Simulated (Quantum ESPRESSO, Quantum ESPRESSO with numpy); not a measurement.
# Band extrema and thermoelectric coefficients of TiO2 (Rutile), part 4 of 5

How do electrons and holes move in TiO2 (Rutile)? Find the band edges, their curvature and the transport coefficients against doping.

Quantum ESPRESSO 7.5; DFT PBEsol, scalar-relativistic, plane waves, PseudoDojo norm-conserving pseudopotentials.

So far, gap on the ground-state mesh (eV): step 2 (a first look on a coarse mesh) 1.88; step 3 (ground state) 1.88.

## (5) Effective masses

Central differences along 13 directions give the curvature at each extremum. Two step lengths are used, which the caption names.

Contents of bands.in:

```
 &control
  verbosity = 'high'
    calculation='bands',
    prefix='x',
    outdir='./tmp',
    pseudo_dir='./pseudo',
 /
 &system
  nbnd = 36
    ibrav=0,
    nat=6,
    ntyp=2,
    ecutwfc=84.0,
    occupations='fixed',
 /
 &electrons
  diago_full_acc = .true.
  diago_thr_init = 1.0d-9
    conv_thr=1.0d-12,
    mixing_beta=0.7,
    electron_maxstep=100,
 /
ATOMIC_SPECIES
 Ti     47.8670  Ti.upf
 O      15.9990  O.upf
CELL_PARAMETERS angstrom
     4.592200000    0.000000000    0.000000000
     0.000000000    4.592200000    0.000000000
     0.000000000    0.000000000    2.957400000
ATOMIC_POSITIONS crystal
 Ti     0.000000000   0.000000000   0.000000000
 Ti     0.500000000   0.500000000   0.500000000
 O      0.304960000   0.304960000   0.000000000
 O      0.195040000   0.804960000   0.500000000
 O      0.695040000   0.695040000   0.000000000
 O      0.804960000   0.195040000   0.500000000
K_POINTS crystal
 212
   0.000000000  0.000000000  0.000000000 1
   0.005846971  0.000000000  0.000000000 1
   0.000000000  0.005846971  0.000000000 1
   0.000000000  0.000000000  0.003765479 1
   0.004134433  0.004134433  0.000000000 1
   0.004134433 -0.004134433  0.000000000 1
   0.004134433  0.000000000  0.002662595 1
   0.004134433  0.000000000 -0.002662595 1
      [... 204 more points cut here ...]
```

Command:

```sh
$ OMP_NUM_THREADS=1 mpirun -n 4 pw.x -nk 4 -in bands.in > bands.out
```

The program printed:

```text
[banner, memory and clock lines left out]
Program PWSCF v.7.5

     Atomic positions and unit cell read from directory:
     ./tmp/x.save/

     Message from routine setup:
     using ibrav=0 with symmetry is DISCOURAGED, use correct ibrav instead

     G-vector sticks info

     bravais-lattice index     =            0
     lattice parameter (alat)  =       8.6780  a.u.
     unit-cell volume          =     420.8703 (a.u.)^3
     number of atoms/cell      =            6
     number of atomic types    =            2
     number of electrons       =        48.00
     number of Kohn-Sham states=           36
     kinetic-energy cutoff     =      84.0000  Ry
     charge density cutoff     =     336.0000  Ry
     Exchange-correlation= PBESOL
                           (   1   4  10   8   0   0   0)

     celldm(1)=   8.678000  celldm(2)=   0.000000  celldm(3)=   0.000000
     celldm(4)=   0.000000  celldm(5)=   0.000000  celldm(6)=   0.000000

     crystal axes: (cart. coord. in units of alat)
               a(1) = (   1.000000   0.000000   0.000000 )
               a(2) = (   0.000000   1.000000   0.000000 )
               a(3) = (   0.000000   0.000000   0.644005 )

     reciprocal axes: (cart. coord. in units 2 pi/alat)
               b(1) = (  1.000000  0.000000  0.000000 )
               b(2) = (  0.000000  1.000000  0.000000 )
               b(3) = (  0.000000  0.000000  1.552783 )

     PseudoPot. # 1 for Ti read from file:
     ./pseudo/Ti.upf
     Pseudo is Norm-conserving + core correction, Zval = 12.0
     Using radial grid of 1586 points,  6 beta functions with:
                l(1) =   0
                l(2) =   0
                l(3) =   1
                l(4) =   1
                l(5) =   2
                l(6) =   2

     PseudoPot. # 2 for O  read from file:
     ./pseudo/O.upf
     Pseudo is Norm-conserving + core correction, Zval =  6.0
     Using radial grid of  936 points,  5 beta functions with:
                l(1) =   0
                l(2) =   0
                l(3) =   1
                l(4) =   1
                l(5) =   2

     atomic species   valence    mass     pseudopotential
     Ti               12.00    47.86700     Ti( 1.00)
     O                 6.00    15.99900     O ( 1.00)

     16 Sym. Ops., with inversion, found ( 8 have fractional translation)

   Cartesian axes

     site n.     atom                  positions (alat units)
         1        Ti     tau(   1) = (   0.0000000   0.0000000   0.0000000  )
         2        Ti     tau(   2) = (   0.5000000   0.5000000   0.3220025  )
         3        O      tau(   3) = (   0.3049600   0.3049600   0.0000000  )
         4        O      tau(   4) = (   0.1950400   0.8049600   0.3220025  )
         5        O      tau(   5) = (   0.6950400   0.6950400   0.0000000  )
         6        O      tau(   6) = (   0.8049600   0.1950400   0.3220025  )

   Crystallographic axes

     site n.     atom                  positions (cryst. coord.)
         1        Ti     tau(   1) = (  0.0000000  0.0000000  0.0000000  )
         2        Ti     tau(   2) = (  0.5000000  0.5000000  0.5000000  )
         3        O      tau(   3) = (  0.3049600  0.3049600  0.0000000  )
         4        O      tau(   4) = (  0.1950400  0.8049600  0.5000000  )
         5        O      tau(   5) = (  0.6950400  0.6950400  0.0000000  )
         6        O      tau(   6) = (  0.8049600  0.1950400  0.5000000  )

     number of k points=   212
                       cart. coord. in units 2pi/alat
        k(    1) = (   0.0000000   0.0000000   0.0000000), wk =   0.0094340
        k(    2) = (   0.0058470   0.0000000   0.0000000), wk =   0.0094340
        k(    3) = (   0.0000000   0.0058470   0.0000000), wk =   0.0094340
        k(    4) = (   0.0000000   0.0000000   0.0058470), wk =   0.0094340
        k(    5) = (   0.0041344   0.0041344   0.0000000), wk =   0.0094340
        k(    6) = (   0.0041344  -0.0041344   0.0000000), wk =   0.0094340
        [...]

                       cryst. coord.
        k(    1) = (   0.0000000   0.0000000   0.0000000), wk =   0.0094340
        k(    2) = (   0.0058470   0.0000000   0.0000000), wk =   0.0094340
        k(    3) = (   0.0000000   0.0058470   0.0000000), wk =   0.0094340
        k(    4) = (   0.0000000   0.0000000   0.0037655), wk =   0.0094340
        k(    5) = (   0.0041344   0.0041344   0.0000000), wk =   0.0094340
        k(    6) = (   0.0041344  -0.0041344   0.0000000), wk =   0.0094340
        [...]

     Dense  grid:    43841 G-vectors     FFT dimensions: (  54,  54,  36)

     Dynamical RAM for                 wfc:       3.01 MB

     Dynamical RAM for     wfc (w. buffer):       3.01 MB

     Dynamical RAM for           str. fact:       1.34 MB

     Dynamical RAM for           local pot:       0.00 MB

     Dynamical RAM for          nlocal pot:       7.35 MB

     Dynamical RAM for                qrad:       2.94 MB

     Dynamical RAM for          rho,v,vnew:       4.41 MB

     Dynamical RAM for           G-vectors:       2.84 MB

     Dynamical RAM for          h,s,v(r/c):       0.24 MB

     Dynamical RAM for          <psi|beta>:       0.05 MB

     Dynamical RAM for                 psi:       6.01 MB

     Dynamical RAM for                hpsi:       6.01 MB

     Dynamical RAM for      wfcinit/wfcrot:       6.04 MB

     The potential is recalculated from file :
     ./tmp/x.save/charge-density

     Starting wfcs are   36 randomized atomic wfcs

     Band Structure Calculation
     Davidson diagonalization with overlap

     Computing kpt #:     1  of    53 on this pool

     Computing kpt #:     2  of    53 on this pool

     Computing kpt #:     3  of    53 on this pool

     Computing kpt #:     4  of    53 on this pool

     Computing kpt #:     5  of    53 on this pool

     Computing kpt #:     6  of    53 on this pool

     Computing kpt #:     7  of    53 on this pool

     Computing kpt #:     8  of    53 on this pool

     Computing kpt #:     9  of    53 on this pool

     Computing kpt #:    10  of    53 on this pool

     Computing kpt #:    11  of    53 on this pool

     Computing kpt #:    12  of    53 on this pool

     Computing kpt #:    13  of    53 on this pool

     Computing kpt #:    14  of    53 on this pool

     Computing kpt #:    15  of    53 on this pool

     Computing kpt #:    16  of    53 on this pool

[...]
Computing kpt #:    46  of    53 on this pool

     Computing kpt #:    47  of    53 on this pool

     Computing kpt #:    48  of    53 on this pool

     Computing kpt #:    49  of    53 on this pool

     Computing kpt #:    50  of    53 on this pool

     Computing kpt #:    51  of    53 on this pool

     Computing kpt #:    52  of    53 on this pool

     Computing kpt #:    53  of    53 on this pool

     ethr =  1.00E-09,  avg # of iterations = 24.6

     End of band structure calculation

          k = 0.0000 0.0000 0.0000 (  5481 PWs)   bands (ev):

   -47.5594 -47.5415 -24.0076 -24.0076 -23.8375 -23.8375 -23.7991 -23.7640
    -9.0567  -7.8586  -7.0898  -7.0898   3.1977   3.6400   4.0565   5.1914
     5.1914   6.4604   6.4604   7.0428   8.3333   8.5908   8.5908   9.0463
    10.9281  11.2183  11.4790  11.5714  11.5714  13.5301  13.6899  15.7729
    15.7729  16.6976  16.8401  20.5125

          k = 0.0058 0.0000 0.0000 (  5491 PWs)   bands (ev):

   -47.5594 -47.5415 -24.0076 -24.0076 -23.8376 -23.8376 -23.7991 -23.7640
    -9.0566  -7.8586  -7.0899  -7.0898   3.1980   3.6401   4.0567   5.1914
     5.1914   6.4602   6.4603   7.0428   8.3331   8.5901   8.5905   9.0462
    10.9283  11.2186  11.4793  11.5715  11.5716  13.5304  13.6897  15.7728
    15.7728  16.6978  16.8402  20.5124

          k = 0.0000 0.0058 0.0000 (  5491 PWs)   bands (ev):

   -47.5594 -47.5415 -24.0076 -24.0076 -23.8376 -23.8376 -23.7991 -23.7640
    -9.0566  -7.8586  -7.0899  -7.0898   3.1980   3.6401   4.0567   5.1914
     5.1914   6.4602   6.4603   7.0428   8.3331   8.5901   8.5905   9.0462
    10.9283  11.2186  11.4793  11.5715  11.5716  13.5304  13.6897  15.7728
    15.7728  16.6978  16.8402  20.5126

          k = 0.0000 0.0000 0.0058 (  5493 PWs)   bands (ev):

   -47.5594 -47.5415 -24.0076 -24.0076 -23.8375 -23.8375 -23.7992 -23.7640
    -9.0565  -7.8586  -7.0899  -7.0899   3.1980   3.6402   4.0567   5.1912
     5.1912   6.4608   6.4608   7.0423   8.3326   8.5905   8.5905   9.0463
    10.9285  11.2184  11.4789  11.5716  11.5716  13.5304  13.6897  15.7726
    15.7726  16.6976  16.8404  20.5131

     [... levels at further points cut ...]
          k = 0.0127-0.0127-0.0127 (  5493 PWs)   bands (ev):

   -47.5593 -47.5415 -24.0076 -24.0073 -23.8378 -23.8375 -23.7994 -23.7643
    -9.0548  -7.8582  -7.0916  -7.0904   3.2010   3.6421   4.0593   5.1902
     5.1908   6.4593   6.4624   7.0406   8.3278   8.5819   8.5870   9.0451
    10.9321  11.2220  11.4811  11.5724  11.5756  13.5336  13.6876  15.7695
    15.7716  16.6991  16.8420  20.5164

     XML data file, pseudopotentials, collected wavefunctions
```

Wall time 77 s (4 MPI ranks of Arm Neoverse V2, shared host); peak memory 0.08 GiB; 5.1 min of CPU time.

This step gave:

```
gap                             : 1.882 eV
least direct gap at the extrema : 1.882 eV
```

Principal masses from central differences at 0.008 and 0.03 1/Å; none where several bands meet, where no mass tensor could be fitted or where the gap at the point is too small for a parabola; 0.04 and 0.08 1/Å away from Γ, extrapolated to zero step, since the plane-wave count jumps with k. Band extrema:

| band | point | k1 | k2 | k3 | valleys in the zone | degeneracy | E - E_VBM (eV) | direct gap there (eV) | m1 (m_e) | m2 (m_e) | m3 (m_e) | DOS mass of one valley (m_e) | conductivity mass (m_e) | non-parabolicity (1/eV) |
| --- | --- | --- | --- | --- | --- | --- | --- | --- | --- | --- | --- | --- | --- | --- |
| conduction | Γ | 0 | 0 | 0 | 1 | 1 | 1.882 | 1.882 | 0.554 | 1.14 | 1.14 | 0.899 | 0.844 | - |
| conduction | R | 0 | -0.5 | -0.5 | 2 | 2 | 1.911 | 2.958 | - | - | - | - | - | - |
| conduction | M | -0.5 | -0.5 | 0 | 1 | 2 | 1.923 | 2.997 | - | - | - | - | - | - |
| valence | Γ | 0 | 0 | 0 | 1 | 1 | 0 | 1.882 | 2.45 | 2.45 | 4.16 | 2.92 | 2.84 | - |

Cartesian directions of the cell. Directional masses, by row:

| band | point | branch from the edge | offset from the edge (eV) | m along 100 (m_e) | m along 010 (m_e) | m along 001 (m_e) | m along 110 (m_e) | m along 101 (m_e) | m along 011 (m_e) | m along 111 (m_e) |
| --- | --- | --- | --- | --- | --- | --- | --- | --- | --- | --- |
| conduction | Γ | 1 | 0 | 1.13 | 1.13 | 0.555 | 1.16 | 0.745 | 0.745 | 0.846 |
| conduction | R | 1 | 0 | 1.54 | 0.569 | 1 | 1.71 | 1.22 | 2.38 | 2.67 |
| conduction | R | 2 | 0 | 1.54 | 0.569 | 1 | 0.549 | 1.22 | 0.428 | 0.528 |
| conduction | M | 1 | 0 | 0.828 | 0.828 | 0.756 | 14.9 | 0.79 | 0.79 | 2.06 |
| conduction | M | 2 | 0 | 0.828 | 0.828 | 0.756 | 0.426 | 0.79 | 0.79 | 0.498 |
| valence | Γ | 1 | 0 | 2.44 | 2.44 | 4.19 | 2.47 | 3.07 | 3.07 | 2.84 |

The band alignment (eV, zero at the valence-band maximum):

|  | energy (eV) |
| --- | --- |
| conduction Γ | 1.88 |
| conduction R | 1.91 |
| conduction R | 1.91 |
| conduction M | 1.92 |
| conduction M | 1.92 |
| valence Γ | 0.00 |

The refined gap is 1.882 eV, within a few meV of the value on the ground-state mesh.

## (6) Transport from the interpolated bands

Boltzmann transport with one relaxation time: doping only moves the chemical potential, and τ drops out of the Seebeck and Hall coefficients.

This step: DFT PBEsol, scalar-relativistic, plane waves, PseudoDojo norm-conserving pseudopotentials (Quantum ESPRESSO with numpy post-processing).

This step gave:

- hole density-of-states mass at 300 K: 2.47 m_e, all valleys
- electron density-of-states mass at 300 K: 2.8 m_e, all valleys; rough where light
- gap used: 1.882 eV

[end of part 4 of 5]

[Launcher and loader lines and one remark on files are left out of these logs.]

[Logs are printed without paths, hosts, clocks, repeated set-up lines and the standing remarks that a program may print on its own settings, such as how far it seeks lower states.]

[Hosts, paths, dates, database ids (printed as entryN), source tags and the programs' standing remarks are cut or masked in the printed files.]
